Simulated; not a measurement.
**Li_i (8-fold void) (+1) in a 81-atom cell of Li2O (Fm-3m)**

How does the lattice of Li2O (Fm-3m) respond to Li_i (8-fold void) at charge +1, and which states lie at the filling edge? The model is a cell of 81 host atoms with 1 Li put in.

Main program and level: unnamed code; plane-wave PAW DFT, PBEsol and r2SCAN; relaxation and single points of a defect supercell at fixed charge in a uniform background.

### 1. Set-up

The cell holds 82 atoms: 55 Li and 27 O. Its edges and angles: a = 9.712 Å, b = 9.712 Å, c = 9.712 Å, α = 60.0°, β = 60.0°, γ = 60.0°. It derives from Li2O (space group Fm-3m). Nearest the centre at fractional (0.167, 0.833, 0.833): Li82 at 0.00 Å, Li16 at 1.98 Å, Li53 at 1.98 Å, Li22 at 1.98 Å, Li26 at 1.98 Å, Li20 at 1.98 Å, Li79 at 1.98 Å, Li8 at 1.98 Å. The cell carries charge +1.

The host's dielectric constants go in as inputs: 2.94 for the electrons alone, 7.44 with the ions, from a response run on this crystal (DFPT, PBEsol) at that run's own cell.

The cell's shortest repeat is 9.7 Å.

### 2. Geometry, PBEsol

Each atom starts 0.05 Å or so off its site in a random direction: a symmetric start keeps its symmetry, and would miss off-centre moves and Jahn–Teller distortions. Forces are taken at one point at (¼, ¼, ¼). The cell holds 1 electron fewer than the neutral one, with a uniform background that keeps it neutral on the whole.

qp1.relax/input.yaml reads:

```yaml
crystal:
  lattice:
    - [0.0, 6.86718926, 6.86718926]
    - [6.86718926, 0.0, 6.86718926]
    - [6.86718926, 6.86718926, 0.0]
  atoms:
    - { symbol: Li, position: [0.25, 0.25, 0.25] }
    - { symbol: Li, position: [0.08333333, 0.08333333, 0.08333333] }
    - { symbol: O, position: [0.0, 0.0, 0.0] }
    - { symbol: Li, position: [0.25, 0.25, 0.58333333] }
    - { symbol: Li, position: [0.08333333, 0.08333333, 0.41666667] }
    - { symbol: O, position: [0.0, 0.0, 0.33333333] }
    - { symbol: Li, position: [0.25, 0.25, 0.91666667] }
    - { symbol: Li, position: [0.08333333, 0.08333333, 0.75] }
    - { symbol: O, position: [0.0, 0.0, 0.66666667] }
    - { symbol: Li, position: [0.25, 0.58333333, 0.25] }
    - { symbol: Li, position: [0.08333333, 0.41666667, 0.08333333] }
    - { symbol: O, position: [0.0, 0.33333333, 0.0] }
    - { symbol: Li, position: [0.25, 0.58333333, 0.58333333] }
    - { symbol: Li, position: [0.08333333, 0.41666667, 0.41666667] }
    - { symbol: O, position: [0.0, 0.33333333, 0.33333333] }
    - { symbol: Li, position: [0.25, 0.58333333, 0.91666667] }
    - { symbol: Li, position: [0.08333333, 0.41666667, 0.75] }
    - { symbol: O, position: [0.0, 0.33333333, 0.66666667] }
    - { symbol: Li, position: [0.25, 0.91666667, 0.25] }
    - { symbol: Li, position: [0.08333333, 0.75, 0.08333333] }
    - { symbol: O, position: [0.0, 0.66666667, 0.0] }
    - { symbol: Li, position: [0.25, 0.91666667, 0.58333333] }
    - { symbol: Li, position: [0.08333333, 0.75, 0.41666667] }
    - { symbol: O, position: [0.0, 0.66666667, 0.33333333] }
    - { symbol: Li, position: [0.25, 0.91666667, 0.91666667] }
    - { symbol: Li, position: [0.08333333, 0.75, 0.75] }
    - { symbol: O, position: [0.0, 0.66666667, 0.66666667] }
    - { symbol: Li, position: [0.58333333, 0.25, 0.25] }
    - { symbol: Li, position: [0.41666667, 0.08333333, 0.08333333] }
    - { symbol: O, position: [0.33333333, 0.0, 0.0] }
    - { symbol: Li, position: [0.58333333, 0.25, 0.58333333] }
    - { symbol: Li, position: [0.41666667, 0.08333333, 0.41666667] }
    - { symbol: O, position: [0.33333333, 0.0, 0.33333333] }
    - { symbol: Li, position: [0.58333333, 0.25, 0.91666667] }
    - { symbol: Li, position: [0.41666667, 0.08333333, 0.75] }
    - { symbol: O, position: [0.33333333, 0.0, 0.66666667] }
    - { symbol: Li, position: [0.58333333, 0.58333333, 0.25] }
    - { symbol: Li, position: [0.41666667, 0.41666667, 0.08333333] }
    - { symbol: O, position: [0.33333333, 0.33333333, 0.0] }
    - { symbol: Li, position: [0.58333333, 0.58333333, 0.58333333] }
    - { symbol: Li, position: [0.41666667, 0.41666667, 0.41666667] }
    - { symbol: O, position: [0.33333333, 0.33333333, 0.33333333] }
    - { symbol: Li, position: [0.58333333, 0.58333333, 0.91666667] }
    - { symbol: Li, position: [0.41666667, 0.41666667, 0.75] }
    - { symbol: O, position: [0.33333333, 0.33333333, 0.66666667] }
    - { symbol: Li, position: [0.58333333, 0.91666667, 0.25] }
    - { symbol: Li, position: [0.41666667, 0.75, 0.08333333] }
    - { symbol: O, position: [0.33333333, 0.66666667, 0.0] }
    - { symbol: Li, position: [0.58333333, 0.91666667, 0.58333333] }
    - { symbol: Li, position: [0.41666667, 0.75, 0.41666667] }
    - { symbol: O, position: [0.33333333, 0.66666667, 0.33333333] }
    - { symbol: Li, position: [0.58333333, 0.91666667, 0.91666667] }
    - { symbol: Li, position: [0.41666667, 0.75, 0.75] }
    - { symbol: O, position: [0.33333333, 0.66666667, 0.66666667] }
    - { symbol: Li, position: [0.91666667, 0.25, 0.25] }
    - { symbol: Li, position: [0.75, 0.08333333, 0.08333333] }
    - { symbol: O, position: [0.66666667, 0.0, 0.0] }
    - { symbol: Li, position: [0.91666667, 0.25, 0.58333333] }
    - { symbol: Li, position: [0.75, 0.08333333, 0.41666667] }
    - { symbol: O, position: [0.66666667, 0.0, 0.33333333] }
    - { symbol: Li, position: [0.91666667, 0.25, 0.91666667] }
    - { symbol: Li, position: [0.75, 0.08333333, 0.75] }
    - { symbol: O, position: [0.66666667, 0.0, 0.66666667] }
    - { symbol: Li, position: [0.91666667, 0.58333333, 0.25] }
    - { symbol: Li, position: [0.75, 0.41666667, 0.08333333] }
    - { symbol: O, position: [0.66666667, 0.33333333, 0.0] }
    - { symbol: Li, position: [0.91666667, 0.58333333, 0.58333333] }
    - { symbol: Li, position: [0.75, 0.41666667, 0.41666667] }
    - { symbol: O, position: [0.66666667, 0.33333333, 0.33333333] }
    - { symbol: Li, position: [0.91666667, 0.58333333, 0.91666667] }
    - { symbol: Li, position: [0.75, 0.41666667, 0.75] }
    - { symbol: O, position: [0.66666667, 0.33333333, 0.66666667] }
    - { symbol: Li, position: [0.91666667, 0.91666667, 0.25] }
    - { symbol: Li, position: [0.75, 0.75, 0.08333333] }
    - { symbol: O, position: [0.66666667, 0.66666667, 0.0] }
    - { symbol: Li, position: [0.91666667, 0.91666667, 0.58333333] }
    - { symbol: Li, position: [0.75, 0.75, 0.41666667] }
    - { symbol: O, position: [0.66666667, 0.66666667, 0.33333333] }
    - { symbol: Li, position: [0.91666667, 0.91666667, 0.91666667] }
    - { symbol: Li, position: [0.75, 0.75, 0.75] }
    - { symbol: O, position: [0.66666667, 0.66666667, 0.66666667] }
    - { symbol: Li, position: [0.166667, 0.833333, 0.833333] }
  host:
    repeats: [3, 3, 3]
    atoms:
      - { symbol: Li, position: [0.75, 0.75, 0.75] }
      - { symbol: Li, position: [0.25, 0.25, 0.25] }
      - { symbol: O, position: [0.0, 0.0, 0.0] }
total_charge: 1
basis:
  ecutwfc: 420
  xc_grid: 2
hamiltonian:
  xc: pbesol
  pseudopotentials: { kind: paw, paw: { folder: soft_1 }, xc_functional: pbe }
kpoints:
  mp_grid: { grid: [1, 1, 1], shift: [0.25, 0.25, 0.25] }
scf:
  occupations: { method: fixed }
  max_iter: 60
output:
  forces: true
  charged_corrections:
    epsilon: 2.94
    static_epsilon: 7.44
    defect_position: [0.166667, 0.833333, 0.833333]
relax:
  f_tol: 0.02
  max_steps: 80
  random_displacement: { amplitude: 0.05, seed: 911 }
checkpoint:
  write: "../qp1.relax.run"
  compress: false
  write_wavefunctions: true
  write_every: 100000
```

Launch:

```console
> dft run input.yaml --threads 4 --pin off --max-ram 7536MiB --backend cpu --events-out ev --progress --plain --runs-dir out
```

Numbers of over 12 decimals in the logs are rounded to 6 here.

Log:

```text
[... repeated set-up lines and file paths are left out, and long positions are rounded to six places ...]
Engine: dft, aarch64-unknown-linux-gnu
Pseudopotentials: kind: paw
Pseudopotential: Li, paw, valence charge 3, recommended cutoff 420 eV (normal), soft_1/Li.paw
Pseudopotential: O, paw, valence charge 6, recommended cutoff 420 eV (normal), soft_1/O.paw
Functional definition: PBEsol
  exchange = pbesol_x
  correlation = pbesol_c
Crystal: 82 atoms, lattice volume = 647.690 Å³
Basis set: ecut = 420 eV, 12627 PW (Γ), exchange–correlation on 144×144×144 points (8 copies of the dense FFT grid, shifted against one another)
Bands: 245, of which v1, the nominal top of the filled ones, is band 163 counted from 1 (162 counted from 0)
Symmetry: 1 space group operations
k-points: 1
Non-local potential: Li, projectors of the file, l = 0: 3, l = 1: 2, l = 2: 1
Non-local potential: O, projectors of the file, l = 0: 2, l = 1: 2, l = 2: 1
PAW form: soft (Blöchl's): semilocal exchange-correlation on the pseudo side does not see the compensation charge
PAW frozen core: O, regenerated for the run's functional, and the local potential with it (the file was generated under x = pbe(κ = 0.804, μ = 0.219515), c = pbe(β = 0.066725))
PAW one-centre angular grid: Li, 110 points (default); XC on 64 Gauss nodes
PAW one-centre angular grid: O, 110 points (default); XC on 64 Gauss nodes
Initial density: superposition of atomic densities (chi_scale 0.1, normalization cell, long waves kept (reshape's long-wave potential 0.18 eV rms))
Initial wavefunctions: pseudopotential atomic-orbital guess
Functional: x = pbesol(κ = 0.804, μ = 0.123457), c = pbesol(β = 0.046)
SCF iter   1: F=—  HF=-26391.440381 eV  |F-HF|=—  |Δ(HF+E_count)|=         —  Δρ=5.17e-2  dr2=1.26e1  ethr=3.10e-3  ⟨swp⟩=4.0  Hψ=826  notcnv=0  defer=78
preconditioner: auto → Resta (q_TF=auto, 2.433 Å⁻¹)  ε∞=2.9  [insulator: Δε(μ)=5.035 eV  Ē_g=15.462 eV  n_scr=168 (ndim 8)  ℏωp=21.4 eV  f_vac=0.000  ε∞_Penn≈2.9]
SCF iter   2: F=—  HF=-26391.573681 eV  |F-HF|=—  |Δ(HF+E_count)|=   1.33e-1  Δρ=2.96e-2  dr2=4.53e0  ethr=3.10e-3  ⟨swp⟩=2.0  Hψ=257  notcnv=0  defer=78
SCF iter   3: F=—  HF=-26392.562602 eV  |F-HF|=—  |Δ(HF+E_count)|=   9.89e-1  Δρ=1.54e-2  dr2=1.10e0  ethr=1.39e-3  ⟨swp⟩=2.0  Hψ=279  notcnv=0  defer=79
SCF iter   4: F=—  HF=-26392.324945 eV  |F-HF|=—  |Δ(HF+E_count)|=   2.38e-1  Δρ=2.31e-3  dr2=3.10e-2  ethr=3.37e-4  ⟨swp⟩=2.0  Hψ=364  notcnv=0  defer=79
SCF iter   5: F=—  HF=-26392.354193 eV  |F-HF|=—  |Δ(HF+E_count)|=   2.92e-2  Δρ=9.50e-4  dr2=4.23e-3  ethr=9.49e-6  ⟨swp⟩=2.0  Hψ=250  notcnv=0  defer=80
SCF iter   6: F=—  HF=-26392.355360 eV  |F-HF|=—  |Δ(HF+E_count)|=   1.17e-3  Δρ=5.46e-4  dr2=1.47e-3  ethr=1.30e-6  ⟨swp⟩=2.0  Hψ=277  notcnv=0  defer=80
SCF iter   7: F=—  HF=-26392.355254 eV  |F-HF|=—  |Δ(HF+E_count)|=   1.07e-4  Δρ=1.37e-4  dr2=9.63e-5  ethr=4.51e-7  ⟨swp⟩=2.0  Hψ=269  notcnv=0  defer=80
SCF iter   8: F=—  HF=-26392.355276 eV  |F-HF|=—  |Δ(HF+E_count)|=   2.21e-5  Δρ=5.75e-5  dr2=1.60e-5  ethr=2.95e-8  ⟨swp⟩=2.0  Hψ=269  notcnv=0  defer=80
SCF iter   9: F=-26392.355274 eV  HF=-26392.355274 eV  |F-HF|=8.38e-8  |Δ(HF+E_count)|=   1.72e-6  Δρ=5.60e-6  dr2=1.51e-7  ethr=3.07e-9  ⟨swp⟩=3.0  Hψ=517  notcnv=0
SCF 1 converged in 9 iterations: F = -26392.355274 eV  dr2 = 1.51e-7
  greatest PAW one-centre occupation: 1.000 electrons in one spin orbital (limit 2), on the Li atom at site 21 (counted from 0), in its partial waves of l = 0
relax step   1: F+E_penalty+E_count = -26392.35527408 eV  Δ(F+E_penalty+E_count) = +0.000e0 eV  max|allowed force component| = 1.964e0 eV/Å  Δτ_max = 0.0000 Å  (9 SCF iters, dr2 threshold 1.00e-5 eV, accepted)
[... the SCF cycles and remarks between the steps are left out from here to the last step ...]
relax step   2: F+E_penalty+E_count = -26393.75297483 eV  Δ(F+E_penalty+E_count) = -1.398e0 eV  max|allowed force component| = 8.952e-1 eV/Å  Δτ_max = 0.0752 Å  (6 SCF iters, dr2 threshold 1.00e-4 eV, accepted)
relax step   3: F+E_penalty+E_count = -26394.31794546 eV  Δ(F+E_penalty+E_count) = -5.650e-1 eV  max|allowed force component| = 3.468e-2 eV/Å  Δτ_max = 0.0886 Å  (6 SCF iters, dr2 threshold 5.01e-5 eV, accepted)
relax step   4: F+E_penalty+E_count = -26394.31794689 eV  Δ(F+E_penalty+E_count) = -1.428e-6 eV  max|allowed force component| = 3.470e-2 eV/Å  Δτ_max = 0.0000 Å  (4 SCF iters, accepted)
SCF iter   1: F=—  HF=-26394.317367 eV  |F-HF|=—  |Δ(HF+E_count)|=         —  Δρ=8.27e-4  dr2=2.17e-3  ethr=1.32e-5  ⟨swp⟩=5.0  Hψ=442  notcnv=0  defer=79
SCF iter   2: F=—  HF=-26394.318062 eV  |F-HF|=—  |Δ(HF+E_count)|=   6.96e-4  Δρ=4.43e-4  dr2=6.53e-4  ethr=6.66e-7  ⟨swp⟩=1.0  Hψ=253  notcnv=0  defer=78
SCF iter   3: F=—  HF=-26394.318376 eV  |F-HF|=—  |Δ(HF+E_count)|=   3.13e-4  Δρ=1.65e-4  dr2=1.37e-4  ethr=2.00e-7  ⟨swp⟩=2.0  Hψ=330  notcnv=0  defer=78
SCF iter   4: F=—  HF=-26394.318332 eV  |F-HF|=—  |Δ(HF+E_count)|=   4.36e-5  Δρ=2.34e-5  dr2=2.15e-6  ethr=4.19e-8  ⟨swp⟩=2.0  Hψ=275  notcnv=0  defer=78
SCF iter   5: F=—  HF=-26394.318682 eV  |F-HF|=—  |Δ(HF+E_count)|=   3.50e-4  Δρ=6.35e-6  dr2=1.77e-7  ethr=6.61e-10  ⟨swp⟩=2.0  Hψ=330  notcnv=0  defer=78
SCF iter   6: F=-26394.318681 eV  HF=-26394.318682 eV  |F-HF|=5.23e-8  |Δ(HF+E_count)|=   3.84e-8  Δρ=3.98e-6  dr2=7.48e-8  ethr=3.07e-11  ⟨swp⟩=3.0  Hψ=575  notcnv=0
SCF 5 converged in 6 iterations: F = -26394.318681 eV  dr2 = 7.48e-8
relax step   5: F+E_penalty+E_count = -26394.31868149 eV  Δ(F+E_penalty+E_count) = -7.346e-4 eV  max|allowed force component| = 1.583e-2 eV/Å  Δτ_max = 0.0168 Å  (6 SCF iters, accepted)
NSCF: frozen V_eff on 1 k-points
the band table was solved once a step of the walk had ended and its energy, with any forces and stress, was formed, with the checks that follow a solve (1182 applications of the Hamiltonian). They found nothing against the state; [...]
SCF converged after 6 iterations
Free energy (F): -26394.318681 eV
Harris-Foulkes:  -26394.318682 eV  (|F-HF|=5.23e-8)
Internal energy: -26394.318681 eV  (E = F + TS)
E sigma→0 (E₀):  -26394.318681 eV
Fermi energy:    3.008222 eV
--- Per-component energies (eV) ---
  E_band       = -4658.159868
  E_kinetic    = 5539.498751
  E_local      = -15541.954830  (includes V_loc(G=0)·N_el)
  E_nonlocal   = 368.381046
  E_hartree    = 5103.582399
  E_xc         = -2446.696298
  E_vxc        = -3150.039837  (∫ρ·V_xc dr)
  E_paw        = -5486.561985  (= ΣΔE_a)
  E_vpaw       = -2081.236618  (= ΣTr[D̂ρ^β])
  E_aug_tail   = 0.037213  (compensation charges beyond the density's cutoff)
  E_ewald      = -13931.557751
  E_core_change = 0.952774  (= ΣΔE_core)
  E_smearing   = -0.000000  (= −TS)
  E_closure    = -0.000000  (closes the sum)
  E_deformation_potential = 18.008256  (in the stress; not in F)
  Σ components = -26394.318681   (vs F -26394.318681, Δ=0.00e0)
--- Forces (eV/Å), atoms counted from 1 ---
  atom   1  Li    -0.00126142    -0.00931800     0.01339446
  atom   2  Li     0.00021169     0.00963036    -0.01332766
  [... 5 atoms left out ...]
  atom   8  Li     0.00429263     0.00588790    -0.01247696
  [... 7 atoms left out ...]
  atom  16  Li    -0.00451542    -0.00697561     0.01243399
  [... 3 atoms left out ...]
  atom  20  Li     0.00128033     0.00876302    -0.01437513
  [... 1 atom left out ...]
  atom  22  Li    -0.00138247    -0.00576932     0.01385348
  [... 2 atoms left out ...]
  atom  25  Li    -0.00066456    -0.00774008     0.01524044
  atom  26  Li     0.00158827     0.00697182    -0.01391626
  [... 26 atoms left out ...]
  atom  53  Li     0.00092644     0.01056340    -0.01306228
  atom  54  O     -0.00290491    -0.00368981     0.00239339
  [... 24 atoms left out ...]
  atom  79  Li     0.00062286    -0.01022292     0.01331319
  [... 2 atoms left out ...]
  atom  82  Li     0.00174489     0.00015973     0.00036568
  max |Σ_I F_I| component: 2.18e-5 eV/Å
--- Charged-cell corrections in eV (Makov–Payne, q = +1.000 e, ε = 7.440) ---
  F (periodic)     = -26394.318681  (uncorrected; the corrections below are reported, never added to it)
  E_corr1          = +0.323047  (monopole, q²α_M/2εL)
  F Makov-Payne    = -26393.995634  (F + E_corr1; no measured alignment; for a localised charge, not one spread in a band: unchecked)
  no potential alignment in this run, which stands beside a crystal: run the host's input off dft write-host-input, and read the two finished runs by dft place-levels (neither reads a slab, a wire or a sheet, whose cell leaves a vacuum)
--- Band table (eV) ---
  k-point 0: bands = ["-40.7189", "-39.1973", "-39.1544", "-39.1396", [... 237 left out ...] "16.1993", "16.2042", "16.3210", "16.3350"]
--- Relaxed structure (5 steps of the walk, 5 accepted, 0 SCFs on fresh bases) ---
  F+E_penalty+E_count = -26394.31868149 eV   max|allowed force component| = 1.583e-2 eV/Å
  atoms:
    - { symbol: Li, position: [0.251117, 0.248676, 0.249995] }
    - { symbol: Li, position: [0.083461, 0.084546, 0.084965] }
    [... 5 atoms left out ...]
    - { symbol: Li, position: [0.078873, 0.099886, 0.744329] }
    [... 7 atoms left out ...]
    - { symbol: Li, position: [0.256242, 0.565174, 0.922703] }
    [... 3 atoms left out ...]
    - { symbol: Li, position: [0.078757, 0.743932, 0.100622] }
    [... 1 atom left out ...]
    - { symbol: Li, position: [0.256353, 0.921260, 0.566245] }
    [... 2 atoms left out ...]
    - { symbol: Li, position: [0.256538, 0.921329, 0.922853] }
    - { symbol: Li, position: [0.078612, 0.743734, 0.744077] }
    [... 26 atoms left out ...]
    - { symbol: Li, position: [0.434903, 0.743988, 0.744242] }
    - { symbol: O, position: [0.327719, 0.672375, 0.673395] }
    [... 24 atoms left out ...]
    - { symbol: Li, position: [0.900299, 0.921048, 0.922701] }
    [... 2 atoms left out ...]
    - { symbol: Li, position: [0.167663, 0.832486, 0.833373] }
```

It took 33 s on 4 threads of Arm Neoverse V2, shared host; peak memory 1.2 GiB.

Step by step:

```tsv
step	energy less that of the first step (eV)	largest force component (eV/Å)
1	0.0000	1.9641
2	-1.3977	0.8952
3	-1.9627	0.0347
4	-1.9627	0.0347
5	-1.9634	0.0158
```

The atoms that moved most (Å, from the sites as typed, ahead of the random displacement, the mean shift of all atoms taken out):

```tsv
atom	dx	dy	dz	length
Li16	-0.079	0.077	-0.083	0.138
Li8	0.079	-0.077	0.082	0.138
Li53	-0.076	0.078	0.083	0.138
Li79	0.076	-0.078	-0.083	0.137
Li22	-0.081	-0.081	0.074	0.137
Li26	-0.079	-0.080	-0.076	0.136
Li20	0.081	0.080	-0.074	0.136
Li25	0.079	0.080	0.076	0.136
```

The largest force component ends at 0.0158 eV/Å, within the tolerance of 0.02 eV/Å. The energy fell by 1.96 eV, counted from the randomly displaced start.

Neighbours of Li82 at the end:

```tsv
atom	distance (Å)
Li26	2.118
Li22	2.118
Li25	2.119
Li53	2.119
Li20	2.119
Li16	2.120
Li79	2.120
Li8	2.120
```

[end of part 1 of 2]

[Logs are printed without paths, hosts, clocks, repeated set-up lines and the standing remarks that a program may print on its own settings, such as how far it seeks lower states.]

[Hosts, paths, dates, database ids (printed as entryN), source tags and the programs' standing remarks are cut or masked in the printed files.]

[A defect's name tells the site on which it was built; relaxed atoms can leave that site.]

[For some hosts the program warned that the k-mesh of the response run may be too coarse for force constants and the static dielectric constant; such warnings are not shown here.]
